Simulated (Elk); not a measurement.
# Energy-loss spectra of BaF2 (Frankdicksonite) at finite momentum

What would EELS show for BaF2 (Frankdicksonite) at finite q?

Calculated with Elk 11.2.3 (patched build); DFT, PBE, all-electron APW+lo, Dirac cores, scalar-relativistic bands, RPA, finite momentum transfer.

## 1. The structure

The structure is cubic, space group Fm-3m (No. 225). The conventional cell has a = 6.200 Å, b = 6.200 Å, c = 6.200 Å, α = 90.00°, β = 90.00°, γ = 90.00°. Nearest to Ba lie 8 F at 2.68 Å. F has 4 Ba at 2.68 Å nearest. Farther neighbours and most contacts between anions are not listed.

Coordinates:

```cif
data_structure
_symmetry_space_group_name_H-M 'P 1'
_symmetry_Int_Tables_number 1
_cell_length_a 4.3841
_cell_length_b 4.3841
_cell_length_c 4.3841
_cell_angle_alpha 60.000
_cell_angle_beta 60.000
_cell_angle_gamma 60.000
_cell_volume 59.58
loop_
_atom_site_label
_atom_site_type_symbol
_atom_site_fract_x
_atom_site_fract_y
_atom_site_fract_z
_atom_site_occupancy
Ba1 Ba 0.00000 0.00000 0.00000 1
F2 F 0.75000 0.75000 0.75000 1
F3 F 0.25000 0.25000 0.25000 1
```

## 2. Ground state

First the ground state: is it a metal or has it a gap?

This step: DFT, PBE, all-electron APW+lo, Dirac cores, scalar-relativistic bands, ground state (Elk 11.2.3 (patched build)).

File elk.in:

```
tasks
  0
  120

xctype
  20

nempty
  14

lorbcnd
  .true.

rgkmax
  7.0

swidth
  0.0018375

maxscl
  100

epsengy
  1e-05

sppath
  './'

avec
  0.000000000000 5.858245472646 5.858245472646
  5.858245472646 0.000000000000 5.858245472646
  5.858245472646 5.858245472646 0.000000000000

atoms
  2
  'Ba.in'
  1
  0.000000000000 0.000000000000 0.000000000000   0.000 0.000 0.000
  'F.in'
  2
  0.750000000000 0.750000000000 0.750000000000   0.000 0.000 0.000
  0.250000000000 0.250000000000 0.250000000000   0.000 0.000 0.000

ngridk
  9 9 9
```

Launch:

```bash
OMP_NUM_THREADS=4 elk
```

Numbers of over 12 decimals in the logs are rounded to 6 here.

The log of the run:

```text
┌─────────────────────────┐
│ Elk code version 11.2.3 │
└─────────────────────────┘

All units are atomic (Hartree, Bohr, etc.)

┌─────────────────────────────────────────────────┐
│ Ground-state run starting from atomic densities │
└─────────────────────────────────────────────────┘

Lattice vectors :
   0.000000000       5.858245473       5.858245473
   5.858245473       0.000000000       5.858245473
   5.858245473       5.858245473       0.000000000

Reciprocal lattice vectors :
 -0.5362685241      0.5362685241      0.5362685241
[...]
valence                     :    34.00000000
 interstitial                :    2.267480982
 muffin-tins (core leakage)
  species : 1 (Ba)
[...]
species : 2 (F)
   atom 1                    :    9.017864272     ( -0.2954229648E-06)
   atom 2                    :    9.017864272     ( -0.2954229648E-06)
 total in muffin-tins        :    71.73251902
 total calculated charge     :    73.99987160
 total charge                :    74.00000000
 error                       :   0.1283960228E-03

┌──────────────────────────────┐
│ Self-consistent loop stopped │
└──────────────────────────────┘

Wrote STATE.OUT
[key lines of the parts left out:]
total energy                :     -8339.4137655694
```

Wall time 13 s (4 threads of Arm Neoverse V2, shared host); peak memory 0.14 GiB.

Read-outs, printed or worked out from the files:

```
total energy           : -8339 Ha
Fermi energy           : 1.551 eV
DOS at the Fermi level : 2.00e-9 states/eV/cell
gap on the k-mesh      : 6.861 eV
direct gap on the mesh : 6.959 eV
```

There is a gap, 6.86 eV on this mesh (points off the mesh can give less).

## 3. Loss at finite momentum

The inverse dielectric function at finite momentum is what electrons and inelastic X-rays measure.

This step: DFT, PBE, all-electron APW+lo, Dirac cores, scalar-relativistic bands, RPA, finite momentum transfer (Elk 11.2.3 (patched build)).

elk.in, as its differences from that of step 2:

```diff
@@ -1,4 +1,12 @@
 tasks
-  0
-  120
+  320
+
+fxctype
+  1
+
+gmaxrf
+  2.2
+
+vecql
+  0.222222222222 0.000000000000 0.000000000000
 
@@ -17,9 +25,7 @@
 swidth
-  0.0018375
+  0.0036749
 
-maxscl
-  100
-
-epsengy
-  1e-05
+wplot
+  400 100 0
+  0.0 1.10248
```

Launch:

```bash
OMP_NUM_THREADS=4 elk
```

The log of the run:

```text
┌─────────────────────────────────┐
│ Elk code version 11.2.3 started │
└─────────────────────────────────┘

Info(readinput): the functional depends on the density's gradient
 muffin-tin radial points multiplied by    2.00000
 (not where nrmtscf is given)

┌────────────────────┐
│ Current task : 320 │
└────────────────────┘

Info(tddftlr):
 Dielectric tensor written to EPSILON_TDDFT.OUT
 Inverse written to EPSINV_TDDFT.OUT
 q-vector (lattice coordinates) :
  0.2222222222       0.000000000       0.000000000
 q-vector length :   0.2064098512

┌──────────────────┐
│ Elk code stopped │
└──────────────────┘
```

It took 6.7 min on 4 threads; peak memory 0.12 GiB.

This step gave:

* centre of weight of the strongest loss peak in the window: 26.57 eV

The loss function −Im 1/ε(q,E), q = 0.39 Å⁻¹ has structure finer than the step of the table below, so its rows give means over 1 eV, whole bins alone (the curve runs from 0.075 to 29.9 eV). Peaks (eV: height): 12.9: 0.546, 19.1: 0.626, 27.1: 1.87.

|q| = 0.39 Å⁻¹. The momentum lies along (-0.58, 0.58, 0.58). The loss function −Im 1/ε(q,E), q = 0.39 Å⁻¹ by energy loss; means over each step:

```
energy loss (eV)  loss function −Im 1/ε(q,E), q = 0.39 Å⁻¹
               1                                    3.0e-4
               2                                    6.3e-4
               3                                   0.00101
               4                                   0.00149
               5                                   0.00217
               6                                   0.00338
               7                                    0.0119
               8                                    0.0645
               9                                    0.0766
              10                                     0.159
              11                                     0.385
              12                                     0.374
              13                                     0.472
              14                                     0.451
              15                                     0.477
              16                                     0.472
              17                                     0.272
              18                                     0.271
              19                                     0.377
              20                                     0.216
              21                                     0.246
              22                                     0.346
              23                                     0.531
              24                                     0.753
              25                                      1.07
              26                                      1.36
              27                                      1.48
              28                                      1.04
              29                                     0.643
```

## 4. Summary of results

| Quantity | Value |
| --- | --- |
| centre of weight of the strongest loss peak in the window (loss at finite momentum, q = 0.39 per Å) | 26.6 eV |

**Reading.** At q = 0.39 Å⁻¹ the loss function has distinct maxima near 19.1 eV, 26.2 eV, 27.1 eV and 27.8 eV. Heights and fine structure depend on the k-mesh and the broadening typed. Spin-orbit coupling is left out although heavy atoms are present. The window ends at 30 eV, and stronger loss can lie above it. Excitons are missing, and the PBE gap shifts the onset of loss.

[Machine, clock and banner lines and Python warnings are left out of the logs.]

[Logs are printed without paths, hosts, clocks, repeated set-up lines and the standing remarks that a program may print on its own settings, such as how far it seeks lower states.]

[Hosts, paths, dates, database ids (printed as entryN), source tags and the programs' standing remarks are cut or masked in the printed files.]
